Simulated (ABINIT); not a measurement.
# BP (P6_3mc): G0W0 with ABINIT, start to end, part 2 of 3

Wanted: ground state, empty states, screening and self-energy for BP (P6_3mc).

ABINIT 10.8.3; LDA and many-body steps on it, plane waves. Known limits of the many-body steps: not at the basis limit; coarse k mesh.

So far. Step 2 (Ground state): The gap is indirect, with the least direct gap 1.80 eV higher.

### 3. Bands along the symmetry lines

Level of this step: DFT, LDA, plane waves, norm-conserving pseudopotentials (ABINIT).

The cheap functional maps the bands first; the places of the edges decide which points the dearer methods must see.

Input file run.abi:

```
acell 3*1.0 Angstrom
rprim 
  3.188315636131 0.000000000018 0.000000000000
  -1.594157818081 2.761162336164 0.000000000000
  0.000000000000 0.000000000000 5.290073530000
ntypat 2
znucl 5 15
natom 4
typat 1 1 2 2
xred 
  0.666666666667 0.333333333333 0.500407340000
  0.333333333333 0.666666666667 0.000407340000
  0.666666666667 0.333333333333 0.874592660000
  0.333333333333 0.666666666667 0.374592660000
pp_dirpath "pseudos"
pseudos "B.upf, P.upf"
ecut 34
iscf -2
irdden 1
kptopt 0
nkpt 75
kpt 
  0.00000000 0.00000000 0.00000000
  0.06250000 0.00000000 0.00000000
  0.12500000 0.00000000 0.00000000
  0.18750000 0.00000000 0.00000000
  0.25000000 0.00000000 0.00000000
  0.31250000 0.00000000 0.00000000
  0.37500000 0.00000000 0.00000000
  0.43750000 0.00000000 0.00000000
  0.50000000 0.00000000 0.00000000
  0.47916667 0.04166667 0.00000000
  0.45833333 0.08333333 0.00000000
  0.43750000 0.12500000 0.00000000
  0.41666666 0.16666666 0.00000000
  0.39583333 0.20833333 0.00000000
  0.37500000 0.25000000 0.00000000
  0.35416666 0.29166666 0.00000000
  0.33333333 0.33333333 0.00000000
  0.29166666 0.29166666 0.00000000
  0.25000000 0.25000000 0.00000000
  0.20833333 0.20833333 0.00000000
  0.16666666 0.16666666 0.00000000
  0.12500000 0.12500000 0.00000000
  0.08333333 0.08333333 0.00000000
  0.04166667 0.04166667 0.00000000
  0.00000000 0.00000000 0.00000000
  0.00000000 0.00000000 0.06250000
  0.00000000 0.00000000 0.12500000
  0.00000000 0.00000000 0.18750000
  0.00000000 0.00000000 0.25000000
  0.00000000 0.00000000 0.31250000
  0.00000000 0.00000000 0.37500000
  0.00000000 0.00000000 0.43750000
  0.00000000 0.00000000 0.50000000
  0.06250000 0.00000000 0.50000000
  0.12500000 0.00000000 0.50000000
  0.18750000 0.00000000 0.50000000
  0.25000000 0.00000000 0.50000000
  0.31250000 0.00000000 0.50000000
  0.37500000 0.00000000 0.50000000
  0.43750000 0.00000000 0.50000000
  0.50000000 0.00000000 0.50000000
  0.47916667 0.04166667 0.50000000
  0.45833333 0.08333333 0.50000000
  0.43750000 0.12500000 0.50000000
  0.41666666 0.16666666 0.50000000
  0.39583333 0.20833333 0.50000000
  0.37500000 0.25000000 0.50000000
  0.35416666 0.29166666 0.50000000
  0.33333333 0.33333333 0.50000000
  0.29166666 0.29166666 0.50000000
  0.25000000 0.25000000 0.50000000
  0.20833333 0.20833333 0.50000000
  0.16666666 0.16666666 0.50000000
  0.12500000 0.12500000 0.50000000
  0.08333333 0.08333333 0.50000000
  0.04166667 0.04166667 0.50000000
  0.00000000 0.00000000 0.50000000
  0.50000000 0.00000000 0.50000000
  0.50000000 0.00000000 0.43750000
  0.50000000 0.00000000 0.37500000
  0.50000000 0.00000000 0.31250000
  0.50000000 0.00000000 0.25000000
  0.50000000 0.00000000 0.18750000
  0.50000000 0.00000000 0.12500000
  0.50000000 0.00000000 0.06250000
  0.50000000 -0.00000000 0.00000000
  0.33333333 0.33333333 0.50000000
  0.33333333 0.33333333 0.43750000
  0.33333333 0.33333333 0.37500000
  0.33333333 0.33333333 0.31250000
  0.33333333 0.33333333 0.25000000
  0.33333333 0.33333333 0.18750000
  0.33333333 0.33333333 0.12500000
  0.33333333 0.33333333 0.06250000
  0.33333333 0.33333333 0.00000000
istwfk *1
nband 15
nbdbuf 2
tolwfr 1e-08
nstep 40
prtwf 0
prtvol 0
indata_prefix "in"
outdata_prefix "out"
tmpdata_prefix "tmp"
```

Launch:

```bash
$ OMP_NUM_THREADS=1 mpirun -n 4 abinit run.abi > log
```

Numbers of over 12 decimals in the logs are rounded to 6 here.

The log of the run:

```text
.Version 10.8.3 of ABINIT. v10.8.2 released Aug 2026.

 Symmetries : space group P6_3 m c (#186); Bravais hP (primitive hexag.)
[... echo of the input left out ...]
== DATASET  1 ==================================================================
-   mpi_nproc: 4, omp_nthreads: 1 (-1 if OMP is not activated)

--- !DatasetInfo
iteration_state: {dtset: 1, }
dimensions: {natom: 4, nkpt: 75, mband: 15, nsppol: 1, nspinor: 1, nspden: 1, mpw: 3006, }
cutoff_energies: {ecut:  34.0, pawecutdg:  -1.0, }
electrons: {nelect:   1.60000000E+01, charge:   0.00000000E+00, occopt:   1.00000000E+00, tsmear:   1.00000000E-02, }

 Real(R)+Recip(G) space primitive vectors, cartesian coordinates (Bohr,Bohr^-1):
 R(1)=  6.0250434  0.0000000  0.0000000  G(1)=  0.1659739  0.0958251  0.0000000
 R(2)= -3.0125217  5.2178406  0.0000000  G(2)=  0.0000000  0.1916502  0.0000000
 R(3)=  0.0000000  0.0000000  9.9967902  G(3)=  0.0000000  0.0000000  0.1000321
 Unit cell volume ucvol=  3.1427625E+02 bohr^3
 Angles (23,13,12)=  9.00000000E+01  9.00000000E+01  1.20000000E+02 degrees

 getcut: wavevector=  0.0000  0.0000  0.0000  ngfft=  32  32  54
         ecut(hartree)=     34.000   => boxcut(ratio)=   2.02342

--- Pseudopotential description ------------------------------------------------
- B Generated using ONCVPSP code by D. R. Hamann
-  5.00000   3.00000  180309                  znucl, zion, pspdat
12 -1012 1 -1 1498                            pspcod,pspxc,lmax,lloc,mmax
     nproj     2     2     0
  pspatm : epsatm=    3.19369156
         --- l  ekb(1:nproj) -->
             0    8.437831    1.245441
             1   -3.670611   -0.766497
 pspatm: atomic psp has been read  and splines computed

- P Generated using ONCVPSP code by D. R. Hamann
- 15.00000   5.00000  180309                  znucl, zion, pspdat
12 -1012 2 -1 1298                            pspcod,pspxc,lmax,lloc,mmax
     nproj     2     2     2
  pspatm : epsatm=    7.03163270
         --- l  ekb(1:nproj) -->
             0    6.795192    1.078292
[...]
pspatm: atomic psp has been read  and splines computed

--------------------------------------------------------------------------------

================================================================================
 prteigrs : about to open file out_EIG
 Non-SCF case, kpt    1 (  0.00000  0.00000  0.00000), residuals and eigenvalues=
  7.18E-09  2.76E-09  7.13E-09  4.10E-09  7.85E-09  7.82E-09  3.89E-09  7.78E-09
  2.27E-09  5.06E-09  4.40E-09  7.10E-09  4.84E-09  6.50E-09  4.33E-06
 -2.9922E-01 -1.8008E-01 -6.4217E-02  2.0195E-01  2.0195E-01  2.6336E-01
  2.7940E-01  2.7940E-01  3.7971E-01  3.7971E-01  3.9606E-01  3.9734E-01
[...]
Non-SCF case, kpt    2 (  0.06250  0.00000  0.00000), residuals and eigenvalues=
  9.06E-09  9.87E-09  6.24E-09  4.34E-09  7.29E-09  2.73E-09  7.30E-09  3.22E-09
[...]
Non-SCF case, kpt   74 (  0.33333  0.33333  0.06250), residuals and eigenvalues=
[...]
Non-SCF case, kpt   75 (  0.33333  0.33333  0.00000), residuals and eigenvalues=
[...]
-1.3951E-01 -1.3951E-01  2.7906E-03  1.1175E-02  1.1175E-02  9.4802E-02
  9.4802E-02  1.0251E-01  3.1339E-01  5.4665E-01  5.4665E-01  5.5833E-01
[...]
--- !ResultsGS
iteration_state: {dtset: 1, }
comment   : Summary of ground state results
lattice_vectors:
- [  6.0250434,   0.0000000,   0.0000000, ]
- [ -3.0125217,   5.2178406,   0.0000000, ]
- [  0.0000000,   0.0000000,   9.9967902, ]
lattice_lengths: [   6.02504,    6.02504,    9.99679, ]
lattice_angles: [ 90.000,  90.000, 120.000, ] # degrees, (23, 13, 12)
lattice_volume:   3.1427625E+02
convergence: {deltae:  0.000E+00, res2:  0.000E+00, residm:  9.999E-09, diffor:  0.000E+00, }
etotal    :  -1.98888109E+01
entropy   :   0.00000000E+00
fermie    :   2.79400463E-01
cartesian_stress_tensor: null
pressure_GPa: null
xred      :
- [  6.6667E-01,   3.3333E-01,   5.0041E-01,  B]
- [  3.3333E-01,   6.6667E-01,   4.0734E-04,  B]
- [  6.6667E-01,   3.3333E-01,   8.7459E-01,  P]
- [  3.3333E-01,   6.6667E-01,   3.7459E-01,  P]
cartesian_forces: null
force_length_stats: {min: null, max: null, mean: null, }

 Integrated electronic density in atomic spheres:
 ------------------------------------------------
 Atom  Sphere_radius  Integrated_density
[...]
================================================================================

 ----iterations are completed or convergence reached----

 Mean square residual over all n,k,spin=   51.331E-10; max=  99.995E-10
 reduced coordinates (array xred) for    4 atoms
[...]
0.666666666667      0.333333333333      0.874592660000
       0.333333333333      0.666666666667      0.374592660000

 cartesian coordinates (angstrom) at end:
    1      1.594158     0.920387     2.647192
    2     -1.033e-11     1.840775     0.00215486
    3      1.594158     0.920387     4.626659
    4     -1.033e-11     1.840775     1.981623
 length scales=  1.889726125908  1.889726125908  1.889726125908 bohr
              =  1.000000000000  1.000000000000  1.000000000000 angstroms
 prteigrs : about to open file out_EIG
 Eigenvalues (hartree) for nkpt=  75  k points:
 kpt#   1, nband= 15, wtk=  1.00000, kpt=  0.0000  0.0000  0.0000 (reduced coord)
[...]
kpt#   2, nband= 15, wtk=  1.00000, kpt=  0.0625  0.0000  0.0000 (reduced coord)
[...]
kpt#   3, nband= 15, wtk=  1.00000, kpt=  0.1250  0.0000  0.0000 (reduced coord)
[...]
kpt#  74, nband= 15, wtk=  1.00000, kpt=  0.3333  0.3333  0.0625 (reduced coord)
  -0.13917   -0.13917    0.00341    0.00833    0.00833    0.09852    0.09852    0.10073
   0.31648    0.53232    0.53232    0.55800    0.57102    0.57102    0.61615
 kpt#  75, nband= 15, wtk=  1.00000, kpt=  0.3333  0.3333  0.0000 (reduced coord)
  -0.13951   -0.13951    0.00279    0.01117    0.01117    0.09480    0.09480    0.10251
   0.31339    0.54665    0.54665    0.55833    0.57058    0.57058    0.60290

== END DATASET(S) ==============================================================
================================================================================

 -outvars: echo values of variables after computation  --------
            nband          15
             nkpt          75
          spgroup         186
 [... the other variables as echoed above ...]

 Calculation completed.
```

Wall time 9.1 s (4 MPI ranks of Arm Neoverse V2, shared host); peak memory 0.29 GiB.

This step gave:

```
gap                        : 0.9249 eV
k of the valence top       : 0, 0, 0
k of the conduction bottom : 0.3333, 0.3333, 0
least direct gap           : 2.730 eV
```

The gap is 0.925 eV, as in the run before at this level.

Electronic bands along the path, in eV, zero at the top of the highest filled band; v1 is the highest filled band, c1 the lowest empty one:

```
    point     v4     v3     v2     v1    c1    c2    c3    c4
        Γ  -2.11  -0.44   0.00   0.00  2.73  2.73  3.17  3.21
  halfway  -3.52  -3.48  -1.87  -1.25  1.88  3.98  4.36  5.23
        M  -6.41  -4.34  -4.25  -2.06  1.13  3.70  4.45  4.66
  halfway  -6.44  -5.60  -4.34  -3.50  1.91  3.56  6.00  6.71
        K  -7.30  -5.02  -5.02  -4.81  0.92  7.27  7.27  7.59
  halfway  -4.80  -3.82  -2.25  -2.10  3.06  3.73  4.53  5.26
        Γ  -2.11  -0.44   0.00   0.00  2.73  2.73  3.17  3.21
  halfway  -1.89  -1.89  -0.47  -0.47  3.18  3.18  3.35  3.73
        A  -1.28  -1.28  -1.28  -1.28  3.67  3.67  4.13  4.13
  halfway  -4.04  -4.04  -2.60  -2.60  2.58  2.58  5.24  5.24
        L  -3.44  -3.44  -3.32  -3.32  2.12  2.12  2.67  2.67
  halfway  -5.17  -5.17  -3.02  -3.02  2.82  2.82  4.35  4.35
        H  -6.50  -6.50  -2.85  -2.85  3.13  3.13  4.78  4.78
  halfway  -3.97  -3.97  -3.63  -3.63  3.77  3.77  4.96  4.96
        A  -1.28  -1.28  -1.28  -1.28  3.67  3.67  4.13  4.13
jump to L  -3.44  -3.44  -3.32  -3.32  2.12  2.12  2.67  2.67
  halfway  -5.13  -4.11  -3.36  -2.56  1.40  2.55  3.57  5.18
        M  -6.41  -4.34  -4.25  -2.06  1.13  3.70  4.45  4.66
jump to H  -6.50  -6.50  -2.85  -2.85  3.13  3.13  4.78  4.78
  halfway  -7.26  -5.45  -3.90  -3.90  2.12  4.71  4.71  7.23
        K  -7.30  -5.02  -5.02  -4.81  0.92  7.27  7.27  7.59
```

### 4. Empty states on the mesh, 3×3×2 mesh, 55 bands

The sums over transitions need many empty states on a uniform mesh; this step solves for them.

Input file run.abi:

```
acell 3*1.0 Angstrom
rprim 
  3.188315636131 0.000000000018 0.000000000000
  -1.594157818081 2.761162336164 0.000000000000
  0.000000000000 0.000000000000 5.290073530000
ntypat 2
znucl 5 15
natom 4
typat 1 1 2 2
xred 
  0.666666666667 0.333333333333 0.500407340000
  0.333333333333 0.666666666667 0.000407340000
  0.666666666667 0.333333333333 0.874592660000
  0.333333333333 0.666666666667 0.374592660000
pp_dirpath "pseudos"
pseudos "B.upf, P.upf"
ecut 34
ngkpt 3 3 2
nshiftk 1
shiftk 0 0 0
kptopt 1
chksymbreak 0
iscf -2
irdden 1
istwfk *1
nband 55
nbdbuf 4
tolwfr 1e-09
nstep 60
prtvol 0
indata_prefix "in"
outdata_prefix "out"
tmpdata_prefix "tmp"
```

The log of the run:

```text
.Version 10.8.3 of ABINIT. v10.8.2 released Aug 2026.

 Symmetries : space group P6_3 m c (#186); Bravais hP (primitive hexag.)
[... echo of the input left out ...]
== DATASET  1 ==================================================================
-   mpi_nproc: 4, omp_nthreads: 1 (-1 if OMP is not activated)

--- !DatasetInfo
iteration_state: {dtset: 1, }
dimensions: {natom: 4, nkpt: 6, mband: 55, nsppol: 1, nspinor: 1, nspden: 1, mpw: 2994, }
cutoff_energies: {ecut:  34.0, pawecutdg:  -1.0, }
electrons: {nelect:   1.60000000E+01, charge:   0.00000000E+00, occopt:   1.00000000E+00, tsmear:   1.00000000E-02, }

 Real(R)+Recip(G) space primitive vectors, cartesian coordinates (Bohr,Bohr^-1):
 R(1)=  6.0250434  0.0000000  0.0000000  G(1)=  0.1659739  0.0958251  0.0000000
 R(2)= -3.0125217  5.2178406  0.0000000  G(2)=  0.0000000  0.1916502  0.0000000
 R(3)=  0.0000000  0.0000000  9.9967902  G(3)=  0.0000000  0.0000000  0.1000321
 Unit cell volume ucvol=  3.1427625E+02 bohr^3
 Angles (23,13,12)=  9.00000000E+01  9.00000000E+01  1.20000000E+02 degrees

 getcut: wavevector=  0.0000  0.0000  0.0000  ngfft=  32  32  54
         ecut(hartree)=     34.000   => boxcut(ratio)=   2.02342

--- Pseudopotential description ------------------------------------------------
- B Generated using ONCVPSP code by D. R. Hamann
-  5.00000   3.00000  180309                  znucl, zion, pspdat
12 -1012 1 -1 1498                            pspcod,pspxc,lmax,lloc,mmax
     nproj     2     2     0
  pspatm : epsatm=    3.19369156
         --- l  ekb(1:nproj) -->
             0    8.437831    1.245441
             1   -3.670611   -0.766497
 pspatm: atomic psp has been read  and splines computed

- P Generated using ONCVPSP code by D. R. Hamann
- 15.00000   5.00000  180309                  znucl, zion, pspdat
12 -1012 2 -1 1298                            pspcod,pspxc,lmax,lloc,mmax
     nproj     2     2     2
  pspatm : epsatm=    7.03163270
         --- l  ekb(1:nproj) -->
             0    6.795192    1.078292
[...]
pspatm: atomic psp has been read  and splines computed

--------------------------------------------------------------------------------

================================================================================
 prteigrs : about to open file out_EIG
 Non-SCF case, kpt    1 (  0.00000  0.00000  0.00000), residuals and eigenvalues=
  2.82E-10  1.88E-10  6.82E-10  7.93E-11  1.46E-10  1.94E-10  1.01E-10  4.47E-10
  1.44E-10  3.87E-10  7.06E-10  3.68E-10  3.73E-10  6.42E-10  2.68E-10  2.29E-10
  6.52E-10  2.39E-10  5.62E-10  5.49E-10  2.26E-10  9.11E-10  5.32E-10  4.47E-10
[...]
3.83E-10  7.82E-10  8.40E-10  7.49E-10  3.37E-09  2.55E-07  1.08E-04
 -2.9922E-01 -1.8008E-01 -6.4217E-02  2.0195E-01  2.0195E-01  2.6336E-01
  2.7940E-01  2.7940E-01  3.7971E-01  3.7971E-01  3.9606E-01  3.9734E-01
  4.9041E-01  4.9041E-01  5.6427E-01  6.2011E-01  6.2011E-01  6.5184E-01
[...]
1.6591E+00  1.6591E+00  1.7205E+00  1.7205E+00  1.8399E+00  1.8399E+00
  1.8755E+00  1.8764E+00  1.9747E+00  1.9981E+00  1.9981E+00  2.0713E+00
  2.0720E+00
 prteigrs : prtvol=0 or 1, do not print more k-points.

--- !ResultsGS
iteration_state: {dtset: 1, }
comment   : Summary of ground state results
lattice_vectors:
- [  6.0250434,   0.0000000,   0.0000000, ]
- [ -3.0125217,   5.2178406,   0.0000000, ]
- [  0.0000000,   0.0000000,   9.9967902, ]
lattice_lengths: [   6.02504,    6.02504,    9.99679, ]
lattice_angles: [ 90.000,  90.000, 120.000, ] # degrees, (23, 13, 12)
lattice_volume:   3.1427625E+02
convergence: {deltae:  0.000E+00, res2:  0.000E+00, residm:  9.965E-10, diffor:  0.000E+00, }
etotal    :  -1.98888109E+01
entropy   :   0.00000000E+00
fermie    :   2.79400463E-01
cartesian_stress_tensor: null
pressure_GPa: null
xred      :
- [  6.6667E-01,   3.3333E-01,   5.0041E-01,  B]
- [  3.3333E-01,   6.6667E-01,   4.0734E-04,  B]
- [  6.6667E-01,   3.3333E-01,   8.7459E-01,  P]
- [  3.3333E-01,   6.6667E-01,   3.7459E-01,  P]
cartesian_forces: null
force_length_stats: {min: null, max: null, mean: null, }

 Integrated electronic density in atomic spheres:
 ------------------------------------------------
 Atom  Sphere_radius  Integrated_density
[...]
================================================================================

 ----iterations are completed or convergence reached----

 Mean square residual over all n,k,spin=   48.244E-11; max=  99.655E-11
 reduced coordinates (array xred) for    4 atoms
[...]
0.666666666667      0.333333333333      0.874592660000
       0.333333333333      0.666666666667      0.374592660000

 cartesian coordinates (angstrom) at end:
    1      1.594158     0.920387     2.647192
    2     -1.033e-11     1.840775     0.00215486
    3      1.594158     0.920387     4.626659
    4     -1.033e-11     1.840775     1.981623
 length scales=  1.889726125908  1.889726125908  1.889726125908 bohr
              =  1.000000000000  1.000000000000  1.000000000000 angstroms
 prteigrs : about to open file out_EIG
 Eigenvalues (hartree) for nkpt=   6  k points:
 kpt#   1, nband= 55, wtk=  0.05556, kpt=  0.0000  0.0000  0.0000 (reduced coord)
[...]
1.27100    1.28849    1.29975    1.43748    1.47428    1.49343    1.49343    1.51991
   1.53774    1.53774    1.65910    1.65910    1.72045    1.72045    1.83988    1.83988
   1.87549    1.87637    1.97467    1.99807    1.99807    2.07131    2.07202
 prteigrs : prtvol=0 or 1, do not print more k-points.

== END DATASET(S) ==============================================================
================================================================================

 -outvars: echo values of variables after computation  --------
            nband          55
             nkpt           6
          spgroup         186
 [... the other variables as echoed above ...]

 Calculation completed.
```

The job ended after 6.3 s (4 MPI ranks; peak memory 0.26 GiB; 25 s of CPU time).

Numbers from this step:

- gap: 0.9249 eV
- k of the valence top: 0, 0, 0
- k of the conduction bottom: 0.3333, 0.3333, 0
- least direct gap: 2.730 eV
- k points computed: 6
- lowest point of the top converged band, above the valence top: 40.50 eV

On this mesh the gap is 0.925 eV.

(Continued in part 3 of 3.)

[Paths, hosts, dates, memory and timing lines, banners, echoed tables and standing remarks are left out of the program output.]

[Logs are printed without paths, hosts, clocks, repeated set-up lines and the standing remarks that a program may print on its own settings, such as how far it seeks lower states.]

[Runs of the session that timed out or met a known fault of the program may be left out.]

[Hosts, paths, dates, database ids (printed as entryN), source tags and the programs' standing remarks are cut or masked in the printed files.]

[G0W0 gaps are taken among the corrected bands and points alone; a level outside them can change the order at an edge.]

[Where the unnamed code stands beside ABINIT at settings called matched, ABINIT's density can come from a denser mesh and the files from another edition; pairs whose starting gaps differed by over 0.03 eV were left out, so agreement reads better than it is.]
